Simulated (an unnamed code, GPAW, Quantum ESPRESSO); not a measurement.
# Angle-resolved view of monolayer VCl2O

How far below the vacuum do the levels of monolayer VCl2O lie, and where along the normal do they sit?

Main program and level: unnamed code, Quantum ESPRESSO 7.5 and GPAW 26.7.0; DFT, LDA+U, plane-wave PAW, default files, scalar-relativistic, in the first sound run; inputs show where later runs differ.

Most raw output is cut from this account.

### 1. The starting structure

Symmetry: Imm2, No. 44, orthorhombic system. The conventional cell has a = 3.503 Å, b = 13.173 Å, c = 3.740 Å, α = 90.00°, β = 90.00°, γ = 90.00°. V has 2 O at 1.69 to 2.05 Å and 4 Cl at 2.42 Å nearest. Cl has 2 V at 2.42 Å nearest. Nearest to O lie 2 V at 1.69 to 2.05 Å. Farther neighbours and most contacts between anions are not listed.

### 2. The crystal that the slab is cut from

The crystal itself, as given and without relaxation, is the reference for what the surface changes.

File input.yaml:

```yaml
crystal:
  lattice:
    - [-1.7515300293, 6.5864091729, 1.8697850539]
    - [1.7515300293, -6.5864091729, 1.8697850539]
    - [1.7515300293, 6.5864091729, -1.8697850539]
  atoms:
    - { symbol: V, position: [0.93799675, 0.93799675, 0.0], spin: 2.0 }
    - { symbol: Cl, position: [0.12107825, 0.495453, 0.62562525] }
    - { symbol: Cl, position: [0.86982775, 0.495453, 0.37437475] }
    - { symbol: O, position: [0.486412, 0.486412, 0.0] }
magnetization:
  spin_polarized: true
kpoints:
  mp_grid: { grid: [10, 10, 10] }
scf:
  occupations: { method: fermi_dirac, width: 0.02 }
  n_extra_bands: 12
hamiltonian:
  xc: lda
  pseudopotentials: { kind: paw }
  hubbard: [{ species: V, l: d, u_eff: 3.25 }]
output:
  forces: true
  stress: true
  efg: { contact_densities: true }
  dos:
    projected: true
    de: 0.05
    e_range: [-30, 12]
    nscf_kmesh: { grid: [16, 16, 16] }
```

The run is started by

```console
dft run input.yaml --threads 4 --pin off --max-ram 12288MiB --backend cpu --events-out ev --progress --plain --runs-dir out
```

Run time: 44 s. Hardware: 4 threads of AMD EPYC 9R14 (Zen 4), shared host; peak memory 2 GiB; 2.9 min of CPU time.

Numbers from this step:

```yaml
free_energy: -5504.6631 eV
fermi_energy: 2.775 eV
magnetization: 1.0000 μB
absolute_magnetization: 1.523 μB
site_moments: 0.8127, -0.03325, -0.03325, -0.1449 μB
symmetry_operations: 4
pressure: -6.662 GPa
gap_on_the_k_mesh: 1.671 eV
zero_of_energy: valence-band maximum
share_of_occupied_states_in_no_projected_shell: 0.0049 of the occupied states in the window
```

This run's widths, added to any smearing of the DOS itself: Gaussian 0.6 eV, Lorentzian 0.05 eV plus 0.05 an eV of depth. Table of intensity by binding energy, zero at the valence-band maximum; values in % of the maximum within 13 eV:

| binding energy (eV) | 21.2 eV | 60 eV | 900 eV | 1486.7 eV | 9251.7 eV |
| --- | --- | --- | --- | --- | --- |
| -1 | 1.19 | 1.22 | 1.01 | 0.649 | 0.193 |
| 0 | 54.4 | 49.5 | 40.7 | 24.1 | 3.13 |
| 1 | 81.9 | 58.6 | 62.0 | 37.5 | 5.37 |
| 2 | 80.5 | 92.3 | 57.4 | 34.2 | 5.74 |
| 3 | 76.0 | 99.7 | 52.9 | 31.8 | 6.71 |
| 4 | 19.9 | 34.8 | 13.6 | 8.18 | 2.21 |
| 5 | 7.69 | 20.2 | 4.28 | 2.52 | 0.983 |
| 6 | 0.935 | 1.90 | 1.08 | 0.813 | 0.513 |
| 7 | 0.431 | 0.885 | 0.944 | 0.800 | 0.617 |
| 8 | 0.265 | 0.665 | 1.10 | 0.990 | 0.842 |
| 9 | 0.182 | 0.654 | 1.50 | 1.40 | 1.26 |
| 10 | 0.134 | 0.823 | 2.39 | 2.29 | 2.14 |
| 11 | 0.103 | 1.40 | 4.79 | 4.68 | 4.49 |
| 12 | - | 4.17 | 16.1 | 15.9 | 15.7 |
| 13 | - | 25.7 | 104 | 104 | 104 |
| 14 | - | 10.1 | 38.6 | 38.1 | 37.2 |
| 15 | - | 6.67 | 16.9 | 14.7 | 10.5 |
| 16 | - | 20.4 | 42.4 | 33.9 | 17.7 |
| 17 | - | 8.62 | 17.6 | 14.1 | 7.64 |
| 18 | - | 1.98 | 4.32 | 3.58 | 2.20 |

The spectra weight each projected shell by its atomic cross section (Dirac–Hartree–Slater) and angular factor, for linear light with the analyser at 0° from the polarisation. Broadening, on top of any smearing of the DOS itself: a Gaussian of 0.6 eV and a Lorentzian of 0.05 eV plus 0.05 times the binding energy (full widths), Fermi edge at 300 K. Curves are cut 10 eV under the photon energy, above any shell that the free atom's threshold puts out of reach, or at the lower edge of the window: 11.2 eV at 21.2 eV, 18.2 eV at 60 eV, 18.2 eV at 900 eV, 18.2 eV at 1486.7 eV and 18.2 eV at 9251.7 eV. Dipole terms alone, which is rough above 3 keV; no background, satellites or final-state effects.

Share of each shell in the spectrum's area (%), by photon energy:

| shell | 21.2 eV | 60 eV | 900 eV | 1486.7 eV | 9251.7 eV |
| --- | --- | --- | --- | --- | --- |
| V 4s | 0.0 | 0.2 | 0.9 | 1.2 | 2.6 |
| V 3d | 6.0 | 29.1 | 5.3 | 2.8 | 0.1 |
| Cl 3s | 0.0 | 9.0 | 36.9 | 47.9 | 78.4 |
| Cl 3p | 73.0 | 13.5 | 37.6 | 29.9 | 6.1 |
| O 2s | 0.0 | 8.4 | 16.6 | 16.7 | 12.6 |
| O 2p | 20.9 | 39.8 | 2.7 | 1.5 | 0.1 |

Cross sections used, in Mb an electron:

| shell | 21.2 eV | 60 eV | 900 eV | 1486.7 eV | 9251.7 eV |
| --- | --- | --- | --- | --- | --- |
| V 4s | 0.075 | 0.045 | 6.7e-4 | 2.5e-4 | 3.8e-6 |
| V 3d | 2.0 | 1.3 | 8.7e-4 | 1.4e-4 | 6.8e-8 |
| Cl 3s | - | 0.20 | 0.0035 | 0.0012 | 1.4e-5 |
| Cl 3p | 2.7 | 0.18 | 0.0016 | 3.8e-4 | 8.2e-7 |
| O 2s | - | 0.41 | 0.0034 | 9.4e-4 | 4.8e-6 |
| O 2p | 2.7 | 0.89 | 3.7e-4 | 6.3e-5 | 5.3e-8 |

This run is spin-polarised, with a net moment of 1.00 μB a cell.

### 3. Relaxation

System of this step: VCl2O. The cell holds 4 atoms: 2 Cl, 1 V and 1 O. Its edges and angles: a = 3.740 Å, b = 3.503 Å, c = 18.310 Å, α = 90.0°, β = 90.0°, γ = 90.0°. It derives from VCl2O. How the cell was made: sheets cut from a layered crystal; 1 sheet. Regions: L1, 1 atom (1 Cl); L2, 2 atoms (1 V and 1 O); L3, 1 atom (1 Cl). Vacuum lies along c.

Levels and vacuum steps follow bond lengths, so the atoms are relaxed first. A dispersion term is on. Its parameters are those fitted for PBE, a rough choice beside LDA, which binds strongly by itself.

File input.yaml:

```yaml
crystal:
  lattice:
    - [3.739570108, 0.0, 0.0]
    - [0.0, 3.503060059, 0.0]
    - [0.0, 0.0, 18.3096771958]
  atoms:
    - { symbol: Cl, position: [0.495453, 0.0, 0.590380545] }
    - { symbol: V, position: [0.43799675, 0.5, 0.5], spin: 2.0 }
    - { symbol: O, position: [0.986412, 0.5, 0.5] }
    - { symbol: Cl, position: [0.495453, 0.0, 0.409619455] }
magnetization:
  spin_polarized: true
kpoints:
  mp_grid: { grid: [6, 6, 1] }
scf:
  occupations: { method: fermi_dirac, width: 0.02 }
  n_extra_bands: 8
hamiltonian:
  xc: lda
  pseudopotentials: { kind: paw }
  dispersion: d3bj
  hubbard: [{ species: V, l: d, u_eff: 3.25 }]
output:
  forces: true
  write_potential: true
  volumetric_format: []
relax:
  f_tol: 0.03
  max_steps: 45
  cell: { fix: [c, alpha, beta] }
```

Elapsed: 33 s, on 4 threads; peak memory 0.72 GiB.

Step by step:

| step | energy less that of the first step (eV) | largest force component (eV/Å) | pressure (GPa) | volume (Å³) |
| --- | --- | --- | --- | --- |
| 1 | 0.0000 | 1.1738 | -2.69 | 239.86 |
| 2 | -0.1857 | 0.5453 | -0.76 | 229.16 |
| 3 | -0.2104 | 0.1449 | 0.15 | 221.66 |
| 4 | -0.2106 | 0.0453 | 0.00 | 222.56 |
| 5 | -0.2107 | 0.0143 | 0.00 | 222.53 |
| 6* | -0.2056 | 0.0149 | -0.04 | 222.53 |
| 7 | -0.2061 | 0.0028 | 0.00 | 221.87 |
| 8* | -0.2058 | 0.0030 | -0.01 | 221.87 |
| 8* | -0.2058 | 0.0030 | -0.01 | 221.87 |

Relaxation steps marked * repeat the geometry before them on a plane-wave basis chosen anew for their cell, so energy and pressure can jump there.

Forces are held to the 4 operations that the run works with; a distortion that breaks them can't arise in this run.

| cell as run | before | after | change |
| --- | --- | --- | --- |
| a (Å) | 3.740 | 3.608 | -3.5 % |
| b (Å) | 3.503 | 3.358 | -4.1 % |

The atoms that moved most (Å, along periodic axes as changes of fractional coordinates times the final cell, across vacuum about the mean position):

| atom | dx | dy | dz | length |
| --- | --- | --- | --- | --- |
| Cl4 | 0.010 | 0.000 | 0.029 | 0.031 |
| Cl1 | 0.010 | 0.000 | -0.029 | 0.031 |
| O3 | -0.016 | 0.000 | 0.000 | 0.016 |

Final coordinates:

```xyz
4
Lattice="3.6084 0.0000 0.0000 0.0000 3.3582 0.0000 0.0000 0.0000 18.3097" Properties=species:S:1:pos:R:3
Cl    1.7983    0.0000   10.7807
V     1.5759    1.6791    9.1548
O     3.5430    1.6791    9.1548
Cl    1.7983    0.0000    7.5289
```

A gap read on the k-mesh alone can miss the band edges.

This step gave:

```
free energy                                                         : -5505.4185 eV
Fermi energy                                                        : -2.994 eV
absolute magnetization                                              : 1.379 μB
site moments                                                        : -0.01861, 0.7376, -0.1063, -0.01861 μB
pressure                                                            : -0.006333 GPa
gap on the k-mesh                                                   : 1.698 eV
ionisation potential, upper face                                    : 7.658 eV
upper vacuum level less the lowest empty level (Kohn–Sham affinity) : 5.961 eV
ionisation potential, lower face                                    : 7.658 eV
```

The relaxation ends with a largest force component of 0.0030 eV/Å.

### 4. Bands by layer

The main run: bands along the zone's path, the projected DOS and the planar potential.

File input.yaml:

```yaml
crystal:
  lattice:
    - [3.6084071772, 0.0, 0.0]
    - [0.0, 3.3582413532, 0.0]
    - [0.0, 0.0, 18.3096771958]
  atoms:
    - { symbol: Cl, position: [0.4983542681, 0.0, 0.5887999373] }
    - { symbol: V, position: [0.4367429434, 0.5, 0.5], spin: 2.0 }
    - { symbol: O, position: [0.9818632705, 0.5, 0.5] }
    - { symbol: Cl, position: [0.4983542681, 0.0, 0.4112000627] }
magnetization:
  spin_polarized: true
kpoints:
  mp_grid: { grid: [8, 8, 1] }
scf:
  occupations: { method: fermi_dirac, width: 0.02 }
  n_extra_bands: 8
hamiltonian:
  xc: lda
  pseudopotentials: { kind: paw }
  hubbard: [{ species: V, l: d, u_eff: 3.25 }]
output:
  forces: true
  write_potential: true
  volumetric_format: []
  efg: { contact_densities: true }
  dos:
    projected: true
    de: 0.05
    e_range: [-30, 12]
    method: { smearing: { sigma: 0.12, scheme: gaussian } }
  eigenstates:
    kpoints:
      - [0.5, 0.0, 0.0]
      - [0.45833333, 0.0, 0.0]
      - [0.41666667, 0.0, 0.0]
      - [0.375, 0.0, 0.0]
      - [0.33333333, 0.0, 0.0]
      - [0.29166667, 0.0, 0.0]
      # [... 40 more points ...]
      - [0.5, 0.08333333, 0.0]
      - [0.5, 0.04166667, 0.0]
    e_range: [-8.0, 6.0]
    unfold:
      supercell_matrix: [[1, 0, 0], [0, 1, 0], [0, 0, 1]]
      layers:
        axis: 3
        edges: [0.192737, 0.4334, 0.46723, 0.53277, 0.566599, 0.807263]
```

The job ended after 18 s (4 threads; peak memory 0.82 GiB; 63 s of CPU time).

Numbers from this step:

```yaml
free_energy: -5504.7522 eV
fermi_energy: -2.983 eV
magnetization: 1 μB
site_moments: -0.01855, 0.7376, -0.1064, -0.01855 μB
gap_on_the_k_mesh: 1.687 eV
share_of_occupied_states_in_no_projected_shell: 0.005 of the occupied states in the window
ionisation_potential_upper_face: 7.647 eV
upper_vacuum_level_less_the_lowest_empty_level_kohn_sham_affinity: 5.960 eV
ionisation_potential_lower_face: 7.647 eV
```

A(k,E), total, spin up over k along the path and E. Zero: valence-band maximum.

Ten even steps from '_' (0.04 eV⁻¹) to '@' (3.64 eV⁻¹), each cell a mean:
```
::....__..--....____________....::--::..::::::::..........::
@@%%++------++++++========++==++++==----**%%%%%%%%######%%%%
::--**++::..::::::----==------::....::++==::::::::--==--::::
____..--++--......................--++::____________________
________..++++====++++++++==--==++==..______________________
__________..::------::::--------::__________________________
____________________________....____________________________
____________________________________________________________
............::::::::------------::::::::::::::::::----::....
++++******####**##%%##**++****##%%%%********++++--::--==****
%%########%%@@@@%%**++**##****++----==--::::::::++**++==++##
====++####++++++****++++++******==--::::--======--==******==
====++----==++********##****######****++========--::::++++==
**********##@@@@@@%%++====------++++**##%%%%##**--::======++
----::::--++--::::==**==::......::--::::::----==**##==--==--
....::--==::..____..::**##**++++******========++******++::..
******++==::::::::------==========++**##++========++********
::::::--::..::::....______..::::::::--========----........::
....--..______________________________::--..........______..
--::..__________________________________..------------------
____________________________________________________________
____________________________________________________________
```
Columns: k along the path (Å⁻¹) from 0 to 3.61; rows upwards: E (eV) from -6.83 to 4.48.

A(k,E), total, spin dn over k along the path and E. Zero: valence-band maximum.

Ten even steps from '_' (0.03 eV⁻¹) to '@' (3.77 eV⁻¹), each cell a mean:
```
##%%%%==----++**++++==++##**++========**@@@@@@@@@@%%########
....--**==::....::--++++==----------++**--::::::--==++--::..
::::::--**##++++++++==::::::------++==..____________..::--::
......::::==******++++**++++======::______________________..
____________................::....__________________________
____________________________________________________________
____________________________________________________________
____________________________________________________________
______..................................____________________
----======**##**++++++++++======++++----------::......::----
**++++++******##%%%%**********++--------::..::::==**++==++**
====++****======--====++++******++--::----==========++##++==
******====++******++++******##########**++++++==--::--==++**
++++++++++**@@@@@@@@**==--::::::==--==++************++==--==
==------==**--::::--**++--::....::--::::::--====++**====++==
----==++++==--------==**%%##********##****++++**++==++==----
------::--..........__....--++++++++**++--::::::--====------
......::______________________........----------::..____....
..::::________________________________..--::................
::..______________________________________::::::::::::::::::
____________________________________________________________
____________________________________________________________
```
Columns: k along the path (Å⁻¹) from 0 to 3.61; rows upwards: E (eV) from -6.83 to 4.48.

A(k,E), top over k along the path and E. Zero: valence-band maximum.

Ten even steps from '0' (0.01 eV⁻¹) to '9' (1.63 eV⁻¹), each cell a mean:
```
111112111111110001100000000011
111111222121111111100000011111
011111111211111100000000001111
000001111111111000000000000000
000000011111111100000000000000
000000000000000000000000000000
000000000000000000000000000000
000000000000000000000000000000
111111122222222211111100111111
566668987887776797544444322455
998899999877766534643224797679
667996555433344433246666678986
787544444444444567766666534677
544445666653222234578998667545
221223211365211112222345785332
222332222236876655655445544322
333211111112355555444333223333
100100000000012222211111100001
000000000000000000000000000000
000000000000000000000000000000
000000000000000000000000000000
000000000000000000000000000000
```
Columns: k along the path (Å⁻¹) from 0 to 3.61; rows upwards: E (eV) from -6.83 to 4.48.

A(k,E), middle over k along the path and E. Zero: valence-band maximum.

Ten even steps from '0' (0.03 eV⁻¹) to '9' (3.77 eV⁻¹), each cell a mean:
```
777434444444554446569999987677
776753445566666665687888999887
346666545554444445554222233433
111465565555544444520000000011
000014444444444443100000000000
000000222222222210000000000000
000000000000000000000000000000
000000000000000000000000000000
000000011111221111111111111100
222223333333223344333333111222
222223444434444421000011222112
111111223455666642100000112211
112224566556777754432111100121
445666999753322253233322111124
443236322342111124211222222344
122453111123444445633333445522
443442111111111123653222355444
112411000000000001254444311111
134100000000000000024322221111
531000000000000000001455555555
100000000000000000000011111111
000000000000000000000000000000
```
Columns: k along the path (Å⁻¹) from 0 to 3.61; rows upwards: E (eV) from -6.83 to 4.48.

Peaks of A(k,E) at the labelled points: for each region the eleven nearest the zero at most, each over 6 % of that point's highest, and the highest may be left out; weight and spread sum the levels within three half widths or 0.3 eV, so near peaks share levels. Peaks of the spectral function, the first 40 of 108 rows:

| point | weight on | E (eV) | A (1/eV) | weight near the peak | rms spread of levels (eV) |
| --- | --- | --- | --- | --- | --- |
| X | total | -5.55 | 2.873 | 2 | 0.084 |
| X | total | -4.11 | 4.789 | 3 | 0.056 |
| X | total | -3.31 | 2.582 | 3 | 0.263 |
| X | total | -2.75 | 4.161 | 5 | 0.401 |
| X | total | -2.15 | 6.13 | 5 | 0.23 |
| X | total | -1.23 | 4.781 | 5 | 0.223 |
| X | total | -0.85 | 5.739 | 7 | 0.283 |
| X | total | -0.65 | 5.671 | 6 | 0.248 |
| X | total | 3.09 | 2.161 | 2 | 0.299 |
| X | total | 3.75 | 4.926 | 4 | 0.241 |
| X | total | 4.47 | 4.256 | 3 | 0.113 |
| X | top | -4.09 | 0.766 | 0.475 | 0.056 |
| X | top | -3.31 | 0.546 | 0.278 | 0.144 |
| X | top | -2.15 | 1.892 | 1.282 | 0.109 |
| X | top | -1.21 | 1.505 | 1.529 | 0.201 |
| X | top | -0.89 | 1.813 | 2.098 | 0.279 |
| X | top | 3.09 | 0.184 | 0.265 | 0.277 |
| X | top | 3.67 | 0.359 | 0.278 | 0.277 |
| X | top | 4.29 | 0.315 | 0.188 | 0.148 |
| X | middle | -5.55 | 2.504 | 1.802 | 0.084 |
| X | middle | -4.11 | 2.051 | 1.274 | 0.056 |
| X | middle | -2.77 | 2.888 | 2.275 | 0.229 |
| X | middle | -0.61 | 1.523 | 1.104 | 0.114 |
| X | middle | 3.09 | 1.314 | 1.123 | 0.299 |
| X | middle | 3.77 | 3.793 | 2.916 | 0.218 |
| X | middle | 4.49 | 3.435 | 2.362 | 0.107 |
| Γ | total | -4.27 | 1.898 | 1 | 0 |
| Γ | total | -3.57 | 2.11 | 1 | 0 |
| Γ | total | -2.29 | 9.144 | 8 | 0.155 |
| Γ | total | -0.85 | 7.295 | 8 | 0.296 |
| Γ | total | 1.85 | 2.215 | 2 | 0.228 |
| Γ | total | 2.31 | 2.629 | 3 | 0.345 |
| Γ | total | 2.97 | 3.954 | 3 | 0.155 |
| Γ | total | 3.65 | 3.856 | 3 | 0.282 |
| Γ | total | 4.31 | 3.296 | 2 | 0.066 |
| Γ | top | -4.27 | 0.357 | 0.186 | 0 |
| Γ | top | -3.59 | 0.468 | 0.239 | 0 |
| Γ | top | -2.27 | 1.385 | 1.157 | 0.151 |
| Γ | top | -0.85 | 1.927 | 2.155 | 0.301 |
| Γ | top | 2.31 | 0.229 | 0.159 | 0.26 |

(Part 1 of 3 ends here.)

[Logs are printed without paths, hosts, clocks, repeated set-up lines and the standing remarks that a program may print on its own settings, such as how far it seeks lower states.]

[Hosts, paths, dates, database ids (printed as entryN), source tags and the programs' standing remarks are cut or masked in the printed files.]

[Maps of the electrostatic potential energy from the unnamed code leave out the sawtooth potential of an applied field or a dipole correction, so their vacuum need not be flat; work functions include it.]
